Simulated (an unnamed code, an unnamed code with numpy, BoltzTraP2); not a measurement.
## InP: deformation potentials from strained cells

Wanted: volume and shear deformation potentials of InP, with elastic constants from the same runs.

Calculated with the unnamed code; DFT LDA, scalar-relativistic, plane waves, PAW.

This is a report of a sequence of runs, with most program output left out.

The database entry behind the starting cell differs from later determinations by our own check (0.1 to 0.3 % short, probably kX units), so it need not match the best structure at ambient conditions.

## (1) Set-up

The structure is cubic, space group F-43m (No. 216). Conventional cell: a = 5.861 Å, b = 5.861 Å, c = 5.861 Å, α = 90.00°, β = 90.00°, γ = 90.00°. Nearest to In lie 4 P at 2.54 Å. Nearest to P lie 4 In at 2.54 Å. Farther neighbours are not listed.

As a file:

```cif
data_structure
_symmetry_space_group_name_H-M 'F-43m'
_symmetry_Int_Tables_number 216
_cell_length_a 5.8610
_cell_length_b 5.8610
_cell_length_c 5.8610
_cell_angle_alpha 90.000
_cell_angle_beta 90.000
_cell_angle_gamma 90.000
_cell_volume 201.33
loop_
_atom_site_label
_atom_site_type_symbol
_atom_site_symmetry_multiplicity
_atom_site_Wyckoff_symbol
_atom_site_fract_x
_atom_site_fract_y
_atom_site_fract_z
_atom_site_occupancy
In1 In 4 a 0.00000 0.00000 0.00000 1
P1 P 4 c 0.25000 0.25000 0.25000 1
```

## (2) Run at the given cell

The cell keeps its given size, so that the results do not carry the functional's error in volume. Symmetry or small forces leave the ions in place.

File input.yaml:

```yaml
crystal:
  lattice:
    - [0.0, 2.9305, 2.9305]
    - [2.9305, 0.0, 2.9305]
    - [2.9305, 2.9305, 0.0]
  atoms:
    - { symbol: In, position: [0.0, 0.0, 0.0] }
    - { symbol: P, position: [0.75, 0.75, 0.75] }
kpoints:
  mp_grid: { grid: [10, 10, 10] }
hamiltonian:
  xc: lda
scf:
  occupations: { method: gaussian, width: 0.02 }
output:
  forces: true
  stress: true
  eigenvalues: true
  populations: true
  write_density: true
  write_potential: true
  elf: true
  volumetric_format: npy
```

Run with:

```
dft run input.yaml --threads 4 --pin off --max-ram 9216MiB --backend cpu --events-out ev --progress --plain --runs-dir out
```

Elapsed: 9.7 s, on 4 threads of Intel Xeon Platinum 8259CL at 2.50GHz (Skylake/Cascade Lake), shared host; peak memory 0.42 GiB.

Numbers from this step:

| Quantity | Value |
| --- | --- |
| free energy | -6183.5493 eV |
| pressure | -1.198 GPa |
| energy per atom | -3091.7747 eV |
| volume per atom | 25.17 Å³ |
| VBM k | 0, 0, 0 |
| CBM k | 0, 0, 0 |
| gap on the ground-state mesh | 0.4823 eV |
| direct gap on the ground-state mesh | 0.4823 eV |

At this level the gap is 0.48 eV on the k-mesh of the self-consistent run, which can miss the band edges.

## (3) Effective masses

Central differences along 13 directions give the curvature at each extremum. Two step lengths are used, which the caption names.

input.yaml, the sections that differ from step 2:

```yaml
scf:
  occupations: { method: gaussian, width: 0.01 }
  n_extra_bands: 8
output:
  eigenvalues: true
  eigenstates:
    kpoints:
      - [0.0, 0.0, 0.0]
      - [0.0, 0.003731228, 0.003731228]
      - [0.003731228, 0.0, 0.003731228]
      - [0.003731228, 0.003731228, 0.0]
      - [0.002638377, 0.002638377, 0.005276754]
      - [-0.002638377, 0.002638377, 0.0]
      - [0.002638377, 0.005276754, 0.002638377]
      - [-0.002638377, 0.0, 0.002638377]
      [... 151 more points cut here ...]
checkpoint:
  read: start.run
  write: ck
  compress: false
  write_wavefunctions: false
  write_every: 100000
# crystal, kpoints, hamiltonian: as in step 2
```

The job ended after 2.9 s (4 threads; peak memory 0.42 GiB).

Numbers from this step:

- gap: 0.4823 eV
- least direct gap at the extrema: 0.4823 eV

Principal masses from central differences at 0.008 and 0.03 1/Å; none where several bands meet, where no mass tensor could be fitted or where the gap at the point is too small for a parabola. Band extrema:

```csv
band,point,k1,k2,k3,valleys in the zone,degeneracy,E - E_VBM (eV),direct gap there (eV),m1 (m_e),m2 (m_e),m3 (m_e),DOS mass of one valley (m_e),conductivity mass (m_e),non-parabolicity (1/eV)
conduction,Γ,0,0,0,1,1,0.4823,0.4823,0.0389,0.0389,0.0389,0.0389,0.0389,2
conduction,L,0,0,-0.5,4,1,1.308,2.298,0.132,0.132,2.15,0.335,0.192,-
valence,Γ,0,0,0,1,3,0,0.4823,-,-,-,-,-,-
```

The refined gap is 0.482 eV, within a few meV of the value on the ground-state mesh. The valence top is threefold here, which spin–orbit coupling would split.

## (4) Strained cell: uniform, +0.5 %

Uniform scaling of the cell gives the volume potentials and the stiffness against it.

The cell differs from the one that the last finished run ended in (a 4.144 → 4.165 Å, b 4.144 → 4.165 Å, c 4.144 → 4.165 Å).

File input.yaml:

```yaml
crystal:
  lattice:
    - [0.0, 2.9451525, 2.9451525]
    - [2.9451525, 0.0, 2.9451525]
    - [2.9451525, 2.9451525, 0.0]
  atoms:
    - { symbol: In, position: [0.0, 0.0, 0.0] }
    - { symbol: P, position: [0.75, 0.75, 0.75] }
kpoints:
  mp_grid: { grid: [8, 8, 8] }
hamiltonian:
  xc: lda
scf:
  occupations: { method: gaussian, width: 0.01 }
  n_extra_bands: 8
output:
  forces: true
  stress: true
  eigenvalues: true
  eigenstates: { kpoints: [[0.0, 0.0, 0.0], [0.0, 0.0, 0.0]] }
  write_potential: true
  volumetric_format: npy
```

Elapsed: 1.1 s, on 4 threads; peak memory 0.4 GiB.

From the run's Fermi level; bands 1 to 9 are filled. Levels at the listed points:

```csv
k1,k2,k3,band 7 (eV),band 8 (eV),band 9 (eV),band 10 (eV),band 11 (eV),band 12 (eV)
0,0,0,-0.2002,-0.2002,-0.2002,0.2,3.757,3.757
0,0,0,-0.2002,-0.2002,-0.2002,0.2,3.757,3.757
```

The pressure is -2.16 GPa.

The run ends at a pressure of -2.16 GPa.

## (5) Strained cell: uniform, -0.5 %

The same strain reversed: the difference of the two runs gives the linear term.

The cell differs from the one that the last finished run ended in (a 4.165 → 4.124 Å, b 4.165 → 4.124 Å, c 4.165 → 4.124 Å).

Edit input.yaml of step 4 so:

```diff
@@ -2,5 +2,5 @@
   lattice:
-    - [0.0, 2.9451525, 2.9451525]
-    - [2.9451525, 0.0, 2.9451525]
-    - [2.9451525, 2.9451525, 0.0]
+    - [0.0, 2.9158475, 2.9158475]
+    - [2.9158475, 0.0, 2.9158475]
+    - [2.9158475, 2.9158475, 0.0]
   atoms:
```

Wall time 1.1 s (4 threads); peak memory 0.4 GiB.

From the run's Fermi level; bands 1 to 9 are filled. Levels at the listed points:

```csv
k1,k2,k3,band 7 (eV),band 8 (eV),band 9 (eV),band 10 (eV),band 11 (eV),band 12 (eV)
0,0,0,-0.2817,-0.2817,-0.2817,0.2815,3.675,3.675
0,0,0,-0.2817,-0.2817,-0.2817,0.2815,3.675,3.675
```

The pressure is -0.18 GPa.

The run ends at a pressure of -0.18 GPa.

## (6) Strained cell: along z, +0.5 %

A stretch along z lowers the symmetry: it can split degenerate edges and shift valleys on the z axis against those on x and y.

The cell differs from the one that the last finished run ended in (a 4.124 → 4.155 Å, b 4.124 → 4.155 Å, c 4.124 → 4.144 Å).

Edit input.yaml of step 5 so:

```diff
@@ -2,5 +2,5 @@
   lattice:
-    - [0.0, 2.9158475, 2.9158475]
-    - [2.9158475, 0.0, 2.9158475]
-    - [2.9158475, 2.9158475, 0.0]
+    - [0.0, 2.9305, 2.9451525]
+    - [2.9305, 0.0, 2.9451525]
+    - [2.9305, 2.9305, 0.0]
   atoms:
```

Run time: 1.9 s. Hardware: 4 threads; peak memory 0.43 GiB; 6.3 s of CPU time.

From the run's Fermi level; bands 1 to 9 are filled. Levels at the listed points:

```csv
k1,k2,k3,band 7 (eV),band 8 (eV),band 9 (eV),band 10 (eV),band 11 (eV),band 12 (eV)
0,0,0,-0.2472,-0.2232,-0.2232,0.2231,3.724,3.724
0,0,0,-0.2472,-0.2232,-0.2232,0.2231,3.724,3.724
```

The run ends at a pressure of -1.53 GPa.

## (7) Strained cell: along z, -0.5 %

The opposite sign, so that central differences cancel the even orders.

The cell differs from the one that the last finished run ended in (a 4.155 → 4.134 Å, b 4.155 → 4.134 Å, γ 59.8 → 60.2°).

Edit input.yaml of step 6 so:

```diff
@@ -2,4 +2,4 @@
   lattice:
-    - [0.0, 2.9305, 2.9451525]
-    - [2.9305, 0.0, 2.9451525]
+    - [0.0, 2.9305, 2.9158475]
+    - [2.9305, 0.0, 2.9158475]
     - [2.9305, 2.9305, 0.0]
```

Run time: 1.8 s. Hardware: 4 threads; peak memory 0.44 GiB.

From the run's Fermi level; bands 1 to 9 are filled. Levels at the listed points:

```csv
k1,k2,k3,band 7 (eV),band 8 (eV),band 9 (eV),band 10 (eV),band 11 (eV),band 12 (eV)
0,0,0,-0.2703,-0.2703,-0.2464,0.2464,3.69,3.698
0,0,0,-0.2703,-0.2703,-0.2464,0.2464,3.69,3.698
```

The run ends at a pressure of -0.87 GPa.

## (8) Strained cell: shear along [111], +0.5 %

A shear along [111] gives the trigonal potential and C44. The ions follow it, since the sublattices can shift against each other.

The cell differs from the one that the last finished run ended in (a 4.134 → 4.165 Å, b 4.134 → 4.165 Å, c 4.144 → 4.165 Å, α 59.9 → 59.3°, β 59.9 → 59.3°, γ 60.2 → 59.3°).

input.yaml, the sections that differ from step 7:

```yaml
crystal:
  lattice:
    - [0.029305, 2.9451525, 2.9451525]
    - [2.9451525, 0.029305, 2.9451525]
    - [2.9451525, 2.9451525, 0.029305]
  atoms:
    - { symbol: In, position: [0.0, 0.0, 0.0] }
    - { symbol: P, position: [0.75, 0.75, 0.75] }
relax:
  adjacent_minimum: "off"
  f_tol: 0.002
  max_steps: 30
# kpoints, hamiltonian, scf, output: as in step 7
```

The job ended after 4 s (4 threads; peak memory 0.47 GiB).

From the run's Fermi level; bands 1 to 9 are filled. Levels at the listed points:

```csv
k1,k2,k3,band 7 (eV),band 8 (eV),band 9 (eV),band 10 (eV),band 11 (eV),band 12 (eV)
0,0,0,-0.322,-0.2221,-0.2221,0.2219,3.603,3.757
0,0,0,-0.322,-0.2221,-0.2221,0.2219,3.603,3.757
```

The relaxation ends 0.5 meV an atom lower, with a largest force component of 5.8e-4 eV/Å.

## (9) Strained cell: shear along [111], -0.5 %

The cell differs from the one that the last finished run ended in (a 4.165 → 4.124 Å, b 4.165 → 4.124 Å, c 4.165 → 4.124 Å, α 59.3 → 60.7°, β 59.3 → 60.7°, γ 59.3 → 60.7°).

Edit input.yaml of step 8 so:

```diff
@@ -2,5 +2,5 @@
   lattice:
-    - [0.029305, 2.9451525, 2.9451525]
-    - [2.9451525, 0.029305, 2.9451525]
-    - [2.9451525, 2.9451525, 0.029305]
+    - [-0.029305, 2.9158475, 2.9158475]
+    - [2.9158475, -0.029305, 2.9158475]
+    - [2.9158475, 2.9158475, -0.029305]
   atoms:
```

The job ended after 4 s (4 threads; peak memory 0.47 GiB).

From the run's Fermi level; bands 1 to 9 are filled. Levels at the listed points:

```csv
k1,k2,k3,band 7 (eV),band 8 (eV),band 9 (eV),band 10 (eV),band 11 (eV),band 12 (eV)
0,0,0,-0.3002,-0.3002,-0.2085,0.2085,3.636,3.636
0,0,0,-0.3002,-0.3002,-0.2085,0.2085,3.636,3.636
```

The relaxation ends 0.6 meV an atom lower, with a largest force component of 0.0011 eV/Å.

## (10) Deformation potentials

Levels of different cells share no zero. Differences between bands need none; single edges are taken against the potential at the nuclei and a deep semicore band.

This step: DFT LDA, scalar-relativistic, plane waves, PAW (unnamed code with numpy post-processing).

Numbers from this step:

```
bulk modulus                            : 65.7 GPa
conduction volume potential             : -8.049 eV, from the deepest semicore band
valence volume potential                : -2.616 eV, from the deepest semicore band
C11                                     : 95.4 GPa
C12                                     : 50.8 GPa
C44                                     : 45 GPa
shear deformation potential b           : -1.599 eV (Bir-Pikus, valence band at Γ)
shear deformation potential d           : -3.688 eV (Bir-Pikus, valence band at Γ)
effective acoustic potentials           : 8.05, 6.04 eV, electrons and holes, as the scattering model takes them: the volume part, with a shear part where a uniaxial potential or b and d were obtained; below cubic symmetry the r.m.s. over the strain directions that were run, each counted once
volume deformation potential of the gap : -5.433 eV, dE_gap/dlnV
pressure coefficient of the gap         : 82.7 meV/GPa
```

Central differences at +-0.005; hydro per unit volume strain; trig: xy = yz = xz; mean over a degenerate set; potential at the nuclei: smooth potential under a Gaussian of 0.2 Å, mean over atoms; neither reference gives absolute potentials. Deformation, by row:

```csv
strain,band,point,kx (Å⁻¹),ky (Å⁻¹),kz (Å⁻¹),"dE/d(strain), from the electrostatic potential at the nuclei (eV)",the same from the deepest semicore band (eV),lowest branch less the mean (eV),highest branch less the mean (eV)
hydro,conduction,Γ,0,0,0,-6.359,-8.049,-,-
hydro,valence,Γ,0,0,0,-0.926,-2.616,0,0
zz,conduction,Γ,0,0,0,-6.372,-8.056,-,-
zz,valence,Γ,0,0,0,-0.932,-2.616,-3.197,1.599
trig,conduction,Γ,0,0,0,-0.067,-0.067,-,-
trig,valence,Γ,0,0,0,0.019,0.019,-12.78,6.389
```

One per cent more volume, by uniform scaling, moves the gap of 0.48 eV by -54 meV.

## (11) What came out

```json
{"bulk modulus": "65.7 GPa", "conduction volume potential": "-8.049 eV, from the deepest semicore band", "valence volume potential": "-2.616 eV, from the deepest semicore band", "C11": "95.4 GPa", "C12": "50.8 GPa", "C44": "45 GPa", "shear deformation potential b": "-1.599 eV (Bir-Pikus, valence band at Γ)", "shear deformation potential d": "-3.688 eV (Bir-Pikus, valence band at Γ)", "effective acoustic potentials": "8.05, 6.04 eV, electrons and holes, as the scattering model takes them: the volume part, with a shear part where a uniaxial potential or b and d were obtained; below cubic symmetry the r.m.s. over the strain directions that were run, each counted once", "volume deformation potential of the gap": "-5.433 eV, dE_gap/dlnV", "pressure coefficient of the gap": "82.7 meV/GPa"}
```

The gap changes by -5.43 eV per unit of uniform volume strain, and by 83 meV per GPa of hydrostatic pressure. Uniform shrinking of the cell opens the gap. Differences between bands need no reference. Shifts of a single edge depend on the reference, and neither one used here is absolute. Spin–orbit coupling is left out, which can shift and split bands of the heavier elements. The cell is held at the given size, where this functional leaves a pressure of -1.2 GPa; gaps, masses and elastic constants belong to that cell.

[Launcher and loader lines and one remark on files are left out of these logs.]

[Logs are printed without paths, hosts, clocks, repeated set-up lines and the standing remarks that a program may print on its own settings, such as how far it seeks lower states.]

[Hosts, paths, dates, database ids (printed as entryN), source tags and the programs' standing remarks are cut or masked in the printed files.]
